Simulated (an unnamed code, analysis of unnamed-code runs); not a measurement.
# SiO2 (P3_221): H_O, q = +1

How does the lattice of SiO2 (P3_221) respond to H_O at charge +1, and which states lie at the filling edge? The model is a cell of 72 host atoms with 1 O taken out and 1 H put in.

Program: the unnamed code. Level of theory: plane-wave PAW DFT, PBE; relaxation and single points of a defect supercell at fixed charge in a uniform background. Results are calculated unless marked as measured.

### Step 1. The structure

The cell holds 72 atoms: 24 Si, 47 O and 1 H. Cell: a = 10.042 Å, b = 10.042 Å, c = 11.019 Å, α = 90.0°, β = 90.0°, γ = 120.0°. It derives from SiO2 (space group P3_221). Nearest the centre at fractional (0.293, 0.421, 0.436): H5 at 0.00 Å, Si11 at 1.63 Å, Si21 at 1.63 Å, O17 at 2.63 Å, O27 at 2.65 Å, O25 at 2.65 Å, O7 at 2.65 Å, O4 at 2.68 Å. The cell carries charge +1.

Screening for the image-charge correction: ε∞ = (2.49, 2.49, 2.52), ε0 = (4.63, 4.63, 4.85), from a response run on this crystal (DFPT, PBEsol) at that run's own cell.

The cell's shortest repeat is 10.0 Å.

### Step 2. Geometry, PBE

Each atom starts 0.05 Å or so off its site in a random direction. Forces are taken at the zone centre alone. The cell holds 1 electron fewer than the neutral one, with a uniform background that keeps it neutral on the whole.

qp1.relax_smeared/input.yaml

```yaml
crystal:
  lattice:
    - [10.04163817, 0.0, 0.0]
    - [-5.02081909, 8.69631375, 0.0]
    - [0.0, 0.0, 11.01854852]
  atoms:
    - { symbol: Si, position: [0.0, 0.23823734, 0.16666667] }
    - { symbol: Si, position: [0.26176266, 0.26176266, 0.0] }
    - { symbol: Si, position: [0.23823734, 0.0, 0.33333333] }
    - { symbol: O, position: [0.07929005, 0.3720686, 0.26942524] }
    - { symbol: H, position: [0.29277855, 0.42070995, 0.43609191] }
    - { symbol: O, position: [0.1279314, 0.20722145, 0.10275858] }
    - { symbol: O, position: [0.20722145, 0.1279314, 0.39724142] }
    - { symbol: O, position: [0.42070995, 0.29277855, 0.06390809] }
    - { symbol: O, position: [0.3720686, 0.07929005, 0.23057476] }
    - { symbol: Si, position: [0.0, 0.23823734, 0.66666667] }
    - { symbol: Si, position: [0.26176266, 0.26176266, 0.5] }
    - { symbol: Si, position: [0.23823734, 0.0, 0.83333333] }
    - { symbol: O, position: [0.07929005, 0.3720686, 0.76942524] }
    - { symbol: O, position: [0.29277855, 0.42070995, 0.93609191] }
    - { symbol: O, position: [0.1279314, 0.20722145, 0.60275858] }
    - { symbol: O, position: [0.20722145, 0.1279314, 0.89724142] }
    - { symbol: O, position: [0.42070995, 0.29277855, 0.56390809] }
    - { symbol: O, position: [0.3720686, 0.07929005, 0.73057476] }
    - { symbol: Si, position: [0.0, 0.73823734, 0.16666667] }
    - { symbol: Si, position: [0.26176266, 0.76176266, 0.0] }
    - { symbol: Si, position: [0.23823734, 0.5, 0.33333333] }
    - { symbol: O, position: [0.07929005, 0.8720686, 0.26942524] }
    - { symbol: O, position: [0.29277855, 0.92070995, 0.43609191] }
    - { symbol: O, position: [0.1279314, 0.70722145, 0.10275858] }
    - { symbol: O, position: [0.20722145, 0.6279314, 0.39724142] }
    - { symbol: O, position: [0.42070995, 0.79277855, 0.06390809] }
    - { symbol: O, position: [0.3720686, 0.57929005, 0.23057476] }
    - { symbol: Si, position: [0.0, 0.73823734, 0.66666667] }
    - { symbol: Si, position: [0.26176266, 0.76176266, 0.5] }
    - { symbol: Si, position: [0.23823734, 0.5, 0.83333333] }
    - { symbol: O, position: [0.07929005, 0.8720686, 0.76942524] }
    - { symbol: O, position: [0.29277855, 0.92070995, 0.93609191] }
    - { symbol: O, position: [0.1279314, 0.70722145, 0.60275858] }
    - { symbol: O, position: [0.20722145, 0.6279314, 0.89724142] }
    - { symbol: O, position: [0.42070995, 0.79277855, 0.56390809] }
    - { symbol: O, position: [0.3720686, 0.57929005, 0.73057476] }
    - { symbol: Si, position: [0.5, 0.23823734, 0.16666667] }
    - { symbol: Si, position: [0.76176266, 0.26176266, 0.0] }
    - { symbol: Si, position: [0.73823734, 0.0, 0.33333333] }
    - { symbol: O, position: [0.57929005, 0.3720686, 0.26942524] }
    - { symbol: O, position: [0.79277855, 0.42070995, 0.43609191] }
    - { symbol: O, position: [0.6279314, 0.20722145, 0.10275858] }
    - { symbol: O, position: [0.70722145, 0.1279314, 0.39724142] }
    - { symbol: O, position: [0.92070995, 0.29277855, 0.06390809] }
    - { symbol: O, position: [0.8720686, 0.07929005, 0.23057476] }
    - { symbol: Si, position: [0.5, 0.23823734, 0.66666667] }
    - { symbol: Si, position: [0.76176266, 0.26176266, 0.5] }
    - { symbol: Si, position: [0.73823734, 0.0, 0.83333333] }
    - { symbol: O, position: [0.57929005, 0.3720686, 0.76942524] }
    - { symbol: O, position: [0.79277855, 0.42070995, 0.93609191] }
    - { symbol: O, position: [0.6279314, 0.20722145, 0.60275858] }
    - { symbol: O, position: [0.70722145, 0.1279314, 0.89724142] }
    - { symbol: O, position: [0.92070995, 0.29277855, 0.56390809] }
    - { symbol: O, position: [0.8720686, 0.07929005, 0.73057476] }
    - { symbol: Si, position: [0.5, 0.73823734, 0.16666667] }
    - { symbol: Si, position: [0.76176266, 0.76176266, 0.0] }
    - { symbol: Si, position: [0.73823734, 0.5, 0.33333333] }
    - { symbol: O, position: [0.57929005, 0.8720686, 0.26942524] }
    - { symbol: O, position: [0.79277855, 0.92070995, 0.43609191] }
    - { symbol: O, position: [0.6279314, 0.70722145, 0.10275858] }
    - { symbol: O, position: [0.70722145, 0.6279314, 0.39724142] }
    - { symbol: O, position: [0.92070995, 0.79277855, 0.06390809] }
    - { symbol: O, position: [0.8720686, 0.57929005, 0.23057476] }
    - { symbol: Si, position: [0.5, 0.73823734, 0.66666667] }
    - { symbol: Si, position: [0.76176266, 0.76176266, 0.5] }
    - { symbol: Si, position: [0.73823734, 0.5, 0.83333333] }
    - { symbol: O, position: [0.57929005, 0.8720686, 0.76942524] }
    - { symbol: O, position: [0.79277855, 0.92070995, 0.93609191] }
    - { symbol: O, position: [0.6279314, 0.70722145, 0.60275858] }
    - { symbol: O, position: [0.70722145, 0.6279314, 0.89724142] }
    - { symbol: O, position: [0.92070995, 0.79277855, 0.56390809] }
    - { symbol: O, position: [0.8720686, 0.57929005, 0.73057476] }
  host:
    repeats: [2, 2, 2]
    atoms:
      - { symbol: Si, position: [0.0, 0.47647467, 0.33333333] }
      - { symbol: Si, position: [0.52352533, 0.52352533, 0.0] }
      # ... 7 more atoms of the perfect host
total_charge: 1
basis:
  ecutwfc: 420
  xc_grid: 2
hamiltonian:
  xc: pbe
  pseudopotentials: { kind: paw, paw: { folder: soft_1 } }
kpoints:
  mp_grid: { grid: [1, 1, 1] }
scf:
  occupations: { method: fermi_dirac, width: 0.01 }
  max_iter: 100
output:
  forces: true
  charged_corrections:
    epsilon: [2.49, 2.49, 2.52]
    static_epsilon: [4.63, 4.63, 4.85]
    defect_position: [0.292779, 0.42071, 0.436092]
relax:
  f_tol: 0.01
  max_steps: 80
  random_displacement: { amplitude: 0.05, seed: 2070 }
checkpoint:
  write: "../qp1.relax_smeared.run"
  compress: false
  write_wavefunctions: true
  write_every: 100000
```

Run with:

```bash
dft run input.yaml --threads 4 --pin off --max-ram 7536MiB --backend cpu --events-out ev --progress --plain --runs-dir out
```

Numbers of over 12 decimals in the logs are rounded to 6 here.

The program printed:

```text
[... repeated set-up lines and file paths are left out, and long positions are rounded to six places ...]
Engine: dft, aarch64-unknown-linux-gnu
Pseudopotentials: kind: paw
Pseudopotential: Si, paw, valence charge 4, recommended cutoff 420 eV (normal), soft_1/Si.paw
Pseudopotential: O, paw, valence charge 6, recommended cutoff 420 eV (normal), soft_1/O.paw
Pseudopotential: H, paw, valence charge 1, recommended cutoff 420 eV (normal), soft_1/H.paw
Functional definition: PBE
  parameter kappa = 0.804
  parameter beta = 0.066725
  exchange = pbe_x(kappa = kappa, mu = beta*pi^2/3)
  correlation = pbe_c(beta = beta)
Crystal: 72 atoms, lattice volume = 962.197 Å³
Basis set: ecut = 420 eV, 18793 PW (Γ), exchange–correlation on 144×144×150 points (8 copies of the dense FFT grid, shifted against one another)
Bands: 261, of which v1, the nominal top of the filled ones, is band 189 counted from 1 (188 counted from 0)
Symmetry: 1 space group operations
k-points: 1
Non-local potential: Si, projectors of the file, l = 0: 2, l = 1: 2, l = 2: 1
Non-local potential: O, projectors of the file, l = 0: 2, l = 1: 2, l = 2: 1
Non-local potential: H, projectors of the file, l = 0: 2, l = 1: 1
PAW form: soft (Blöchl's): semilocal exchange-correlation on the pseudo side does not see the compensation charge
PAW one-centre angular grid: Si, 110 points (default); XC on 64 Gauss nodes
PAW one-centre angular grid: O, 110 points (default); XC on 64 Gauss nodes
PAW one-centre angular grid: H, 110 points (default); XC on 64 Gauss nodes
Initial density: superposition of atomic densities (chi_scale 0.1, normalization cell, long waves kept (reshape's long-wave potential 0.26 eV rms))
Initial wavefunctions: pseudopotential atomic-orbital guess
Functional: x = pbe(κ = 0.804, μ = 0.219515), c = pbe(β = 0.066725)
SCF iter   1: F=—  HF=-42067.980718 eV  |F-HF|=—  |Δ(HF+E_count)|=         —  Δρ=1.33e-1  dr2=1.55e2  ethr=3.10e-3  ⟨swp⟩=6.0  Hψ=1163  notcnv=0  defer=38
preconditioner: auto → Resta (q_TF=auto, 2.335 Å⁻¹)  ε∞=2.7  [insulator: Δε(μ)=5.046 eV  Ē_g=17.731 eV  σ=0.010 eV  W_gap=1.00  n_scr=212 (ndim 8)  ℏωp=23.3 eV  f_vac=0.013  D(μ)=0.00/eV (n_scr^D=0)  ε∞_Penn≈2.7]
SCF iter   2: F=—  HF=-42025.288434 eV  |F-HF|=—  |Δ(HF+E_count)|=    4.27e1  Δρ=4.43e-2  dr2=7.98e0  ethr=3.10e-3  ⟨swp⟩=4.0  Hψ=625  notcnv=0  defer=68
SCF iter   3: F=—  HF=-42024.523652 eV  |F-HF|=—  |Δ(HF+E_count)|=   7.65e-1  Δρ=2.18e-2  dr2=2.58e0  ethr=2.11e-3  ⟨swp⟩=2.0  Hψ=305  notcnv=0  defer=68
SCF iter   4: F=—  HF=-42024.638374 eV  |F-HF|=—  |Δ(HF+E_count)|=   1.15e-1  Δρ=4.19e-3  dr2=1.34e-1  ethr=6.83e-4  ⟨swp⟩=2.0  Hψ=311  notcnv=0  defer=68
SCF iter   5: F=—  HF=-42024.634422 eV  |F-HF|=—  |Δ(HF+E_count)|=   3.95e-3  Δρ=1.43e-3  dr2=1.58e-2  ethr=3.56e-5  ⟨swp⟩=3.0  Hψ=390  notcnv=0  defer=68
SCF iter   6: F=—  HF=-42024.650862 eV  |F-HF|=—  |Δ(HF+E_count)|=   1.64e-2  Δρ=4.39e-4  dr2=1.72e-3  ethr=4.19e-6  ⟨swp⟩=3.0  Hψ=483  notcnv=0  defer=68
SCF iter   7: F=—  HF=-42024.652147 eV  |F-HF|=—  |Δ(HF+E_count)|=   1.28e-3  Δρ=2.21e-4  dr2=3.97e-4  ethr=4.55e-7  ⟨swp⟩=2.0  Hψ=386  notcnv=0  defer=68
SCF iter   8: F=—  HF=-42024.652221 eV  |F-HF|=—  |Δ(HF+E_count)|=   7.40e-5  Δρ=5.61e-5  dr2=3.55e-5  ethr=1.05e-7  ⟨swp⟩=2.0  Hψ=385  notcnv=0  defer=68
SCF iter   9: F=—  HF=-42024.652273 eV  |F-HF|=—  |Δ(HF+E_count)|=   5.24e-5  Δρ=2.15e-5  dr2=3.23e-6  ethr=9.39e-9  ⟨swp⟩=2.0  Hψ=382  notcnv=0  defer=68
SCF iter  10: F=-42024.652274 eV  HF=-42024.652274 eV  |F-HF|=1.14e-7  |Δ(HF+E_count)|=   1.09e-6  Δρ=1.18e-5  dr2=9.87e-7  ethr=6.61e-10  ⟨swp⟩=5.0  Hψ=922  notcnv=0
SCF 1 converged in 10 iterations: F = -42024.652274 eV  dr2 = 9.87e-7
  greatest PAW one-centre occupation: 0.864 electrons in one spin orbital (limit 2), on the O atom at site 24 (counted from 0), in its partial waves of l = 0
relax step   1: F+E_penalty+E_count = -42024.65227391 eV  Δ(F+E_penalty+E_count) = +0.000e0 eV  max|allowed force component| = 4.694e0 eV/Å  Δτ_max = 0.0000 Å  (10 SCF iters, dr2 threshold 2.50e-6 eV, accepted)
[... the SCF cycles and remarks between the steps are left out from here to the last step ...]
relax step   2: F+E_penalty+E_count = -42026.67919397 eV  Δ(F+E_penalty+E_count) = -2.027e0 eV  max|allowed force component| = 2.981e0 eV/Å  Δτ_max = 0.0841 Å  (5 SCF iters, dr2 threshold 1.00e-4 eV, accepted)
relax step   3: F+E_penalty+E_count = -42028.15483092 eV  Δ(F+E_penalty+E_count) = -1.476e0 eV  max|allowed force component| = 9.045e-1 eV/Å  Δτ_max = 0.2000 Å  (7 SCF iters, dr2 threshold 1.00e-4 eV, accepted)
relax step   4: F+E_penalty+E_count = -42028.27922458 eV  Δ(F+E_penalty+E_count) = -1.244e-1 eV  max|allowed force component| = 2.903e-1 eV/Å  Δτ_max = 0.0686 Å  (6 SCF iters, dr2 threshold 7.53e-5 eV, accepted)
relax step   5: F+E_penalty+E_count = -42028.29605703 eV  Δ(F+E_penalty+E_count) = -1.683e-2 eV  max|allowed force component| = 1.182e-1 eV/Å  Δτ_max = 0.0586 Å  (6 SCF iters, dr2 threshold 7.76e-6 eV, accepted)
relax step   6: F+E_penalty+E_count = -42028.30020802 eV  Δ(F+E_penalty+E_count) = -4.151e-3 eV  max|allowed force component| = 3.587e-2 eV/Å  Δτ_max = 0.0287 Å  (6 SCF iters, dr2 threshold 1.44e-6 eV, accepted)
relax step   7: F+E_penalty+E_count = -42028.30115336 eV  Δ(F+E_penalty+E_count) = -9.453e-4 eV  max|allowed force component| = 2.113e-2 eV/Å  Δτ_max = 0.0227 Å  (7 SCF iters, dr2 threshold 1.19e-7 eV, accepted)
relax step   8: F+E_penalty+E_count = -42028.30143689 eV  Δ(F+E_penalty+E_count) = -2.835e-4 eV  max|allowed force component| = 1.454e-2 eV/Å  Δτ_max = 0.0129 Å  (6 SCF iters, accepted)
SCF iter   1: F=—  HF=-42028.302517 eV  |F-HF|=—  |Δ(HF+E_count)|=         —  Δρ=3.76e-4  dr2=9.80e-4  ethr=2.41e-6  ⟨swp⟩=5.0  Hψ=624  notcnv=0  defer=68
SCF iter   2: F=—  HF=-42028.302255 eV  |F-HF|=—  |Δ(HF+E_count)|=   2.62e-4  Δρ=1.97e-4  dr2=2.74e-4  ethr=2.59e-7  ⟨swp⟩=2.0  Hψ=439  notcnv=0  defer=68
SCF iter   3: F=—  HF=-42028.302184 eV  |F-HF|=—  |Δ(HF+E_count)|=   7.09e-5  Δρ=5.58e-5  dr2=1.84e-5  ethr=7.25e-8  ⟨swp⟩=2.0  Hψ=362  notcnv=0  defer=68
SCF iter   4: F=—  HF=-42028.301554 eV  |F-HF|=—  |Δ(HF+E_count)|=   6.30e-4  Δρ=1.79e-5  dr2=1.62e-6  ethr=4.86e-9  ⟨swp⟩=2.0  Hψ=382  notcnv=0  defer=68
SCF iter   5: F=—  HF=-42028.301554 eV  |F-HF|=—  |Δ(HF+E_count)|=   4.81e-7  Δρ=4.70e-6  dr2=1.93e-7  ethr=4.29e-10  ⟨swp⟩=2.0  Hψ=286  notcnv=0  defer=68
SCF iter   6: F=-42028.301555 eV  HF=-42028.301555 eV  |F-HF|=8.88e-9  |Δ(HF+E_count)|=   5.61e-8  Δρ=2.02e-6  dr2=3.35e-8  ethr=2.65e-11  ⟨swp⟩=4.0  Hψ=785  notcnv=0
SCF 9 converged in 6 iterations: F = -42028.301555 eV  dr2 = 3.35e-8
relax step   9: F+E_penalty+E_count = -42028.30155454 eV  Δ(F+E_penalty+E_count) = -1.176e-4 eV  max|allowed force component| = 3.407e-3 eV/Å  Δτ_max = 0.0056 Å  (6 SCF iters, accepted)
NSCF: frozen V_eff on 1 k-points
the band table was solved once a step of the walk had ended and its energy, with any forces and stress, was formed, with the checks that follow a solve (1306 applications of the Hamiltonian). They found nothing against the state; [...]
SCF converged after 6 iterations
Free energy (F): -42028.301555 eV
Harris-Foulkes:  -42028.301555 eV  (|F-HF|=8.88e-9)
Internal energy: -42028.301555 eV  (E = F + TS)
E sigma→0 (E₀):  -42028.301555 eV
Fermi energy:    4.120961 eV
--- Per-component energies (eV) ---
  E_band       = -1835.528775
  E_kinetic    = 9132.065166
  E_local      = -24048.174897  (includes V_loc(G=0)·N_el)
  E_nonlocal   = 2978.273563
  E_hartree    = 8857.511658
  E_xc         = -4742.264169
  E_vxc        = -5470.348769  (∫ρ·V_xc dr)
  E_paw        = -19978.499437  (= ΣΔE_a)
  E_vpaw       = -2142.399923  (= ΣTr[D̂ρ^β])
  E_aug_tail   = 0.038184  (compensation charges beyond the density's cutoff)
  E_ewald      = -14227.251623
  E_smearing   = -0.000000  (= −TS)
  E_closure    = 0.000000  (closes the sum)
  E_deformation_potential = 11.122316  (in the stress; not in F)
  Σ components = -42028.301555   (vs F -42028.301555, Δ=0.00e0)
--- Forces (eV/Å), atoms counted from 1 ---
  atom   1  Si     0.00115120    -0.00083191    -0.00080260
  atom   2  Si     0.00075893    -0.00091057     0.00024463
  [... 1 atom left out ...]
  atom   4  O     -0.00044130     0.00174320     0.00264626
  atom   5  H     -0.00193781     0.00122068    -0.00298592
  [... 1 atom left out ...]
  atom   7  O      0.00113071    -0.00009560    -0.00014823
  [... 3 atoms left out ...]
  atom  11  Si    -0.00340697     0.00262233    -0.00029688
  [... 3 atoms left out ...]
  atom  15  O     -0.00166683     0.00017867    -0.00005234
  [... 1 atom left out ...]
  atom  17  O      0.00071591    -0.00019650     0.00004801
  [... 3 atoms left out ...]
  atom  21  Si     0.00115353     0.00037110     0.00003640
  [... 3 atoms left out ...]
  atom  25  O      0.00128229    -0.00315783    -0.00302256
  [... 1 atom left out ...]
  atom  27  O      0.00085453    -0.00044068     0.00019896
  [... 8 atoms left out ...]
  atom  36  O      0.00070931    -0.00058570     0.00010687
  [... 36 atoms left out ...]
  max |Σ_I F_I| component: 2.67e-5 eV/Å
--- Charged-cell corrections in eV (Makov–Payne, q = +1.000 e, ε = [4.630, 4.630, 4.850]) ---
  F (periodic)     = -42028.301555  (uncorrected; the corrections below are reported, never added to it)
  E_corr1          = +0.440601  (monopole, q²α_M/2ε̄L, of the cell on which ε is isotropic)
  F Makov-Payne    = -42027.860953  (F + E_corr1; no measured alignment; for a localised charge, not one spread in a band: unchecked)
  no potential alignment in this run, which stands beside a crystal: run the host's input off dft write-host-input, and read the two finished runs by dft place-levels (neither reads a slab, a wire or a sheet, whose cell leaves a vacuum)
--- Band table (eV) ---
  k-point 0: bands = ["-17.3709", "-17.1664", "-16.9582", "-16.9017", [... 253 left out ...] "13.4187", "13.4836", "13.5316", "13.5614"]
--- Relaxed structure (9 steps of the walk, 9 accepted, 0 SCFs on fresh bases) ---
  F+E_penalty+E_count = -42028.30155454 eV   max|allowed force component| = 3.407e-3 eV/Å
  atoms:
    - { symbol: Si, position: [-0.001267, 0.233957, 0.165242] }
    - { symbol: Si, position: [0.262632, 0.262133, -0.001134] }
    [... 1 atom left out ...]
    - { symbol: O, position: [0.080166, 0.363243, 0.275170] }
    - { symbol: H, position: [0.291020, 0.405767, 0.424215] }
    [... 1 atom left out ...]
    - { symbol: O, position: [0.213118, 0.126451, 0.396437] }
    [... 3 atoms left out ...]
    - { symbol: Si, position: [0.258771, 0.250937, 0.501758] }
    [... 3 atoms left out ...]
    - { symbol: O, position: [0.121712, 0.218762, 0.591109] }
    [... 1 atom left out ...]
    - { symbol: O, position: [0.419478, 0.303629, 0.567720] }
    [... 3 atoms left out ...]
    - { symbol: Si, position: [0.236949, 0.500737, 0.326917] }
    [... 3 atoms left out ...]
    - { symbol: O, position: [0.213684, 0.612580, 0.415150] }
    [... 1 atom left out ...]
    - { symbol: O, position: [0.376962, 0.577428, 0.233324] }
    [... 8 atoms left out ...]
    - { symbol: O, position: [0.373815, 0.581982, 0.730084] }
    [... 36 atoms left out ...]
```

Elapsed: 48 s, on 4 threads of Arm Neoverse V1, shared host; peak memory 1.1 GiB; 3 min of CPU time.

Step by step:

```
step  energy less that of the first step (eV)  largest force component (eV/Å)
   1                                   0.0000                          4.6942
   2                                  -2.0269                          2.9808
   3                                  -3.5026                          0.9045
   4                                  -3.6270                          0.2903
   5                                  -3.6438                          0.1182
   6                                  -3.6479                          0.0359
   7                                  -3.6489                          0.0211
   8                                  -3.6492                          0.0145
   9                                  -3.6493                          0.0034
```

The atoms that moved most (Å, from the sites as typed, ahead of the random displacement, the mean shift of all atoms taken out):

```
atom      dx      dy      dz  length
 O25   0.142  -0.141   0.197   0.281
 O15  -0.120   0.092  -0.129   0.199
  H5   0.057  -0.138  -0.131   0.199
 O23   0.018  -0.112  -0.086   0.143
 O53  -0.106   0.048   0.050   0.127
  O4   0.053  -0.085   0.063   0.118
 O51  -0.093  -0.027  -0.067   0.118
 O17  -0.067   0.086   0.042   0.117
```

The largest force component ends at 0.0034 eV/Å, within the tolerance of 0.01 eV/Å. The energy fell by 3.65 eV, counted from the randomly displaced start.

Neighbours of H5 at the end:

| atom | distance (Å) |
| --- | --- |
| Si11 | 1.658 |
| Si21 | 1.695 |
| O7 | 2.526 |
| O4 | 2.541 |
| O25 | 2.557 |
| O17 | 2.557 |
| O15 | 2.570 |
| O27 | 2.579 |

(Part 1 of 2 ends here.)

[Logs are printed without paths, hosts, clocks, repeated set-up lines and the standing remarks that a program may print on its own settings, such as how far it seeks lower states.]

[Hosts, paths, dates, database ids (printed as entryN), source tags and the programs' standing remarks are cut or masked in the printed files.]

[A defect's name tells the site on which it was built; relaxed atoms can leave that site.]

[For some hosts the program warned that the k-mesh of the response run may be too coarse for force constants and the static dielectric constant; such warnings are not shown here.]
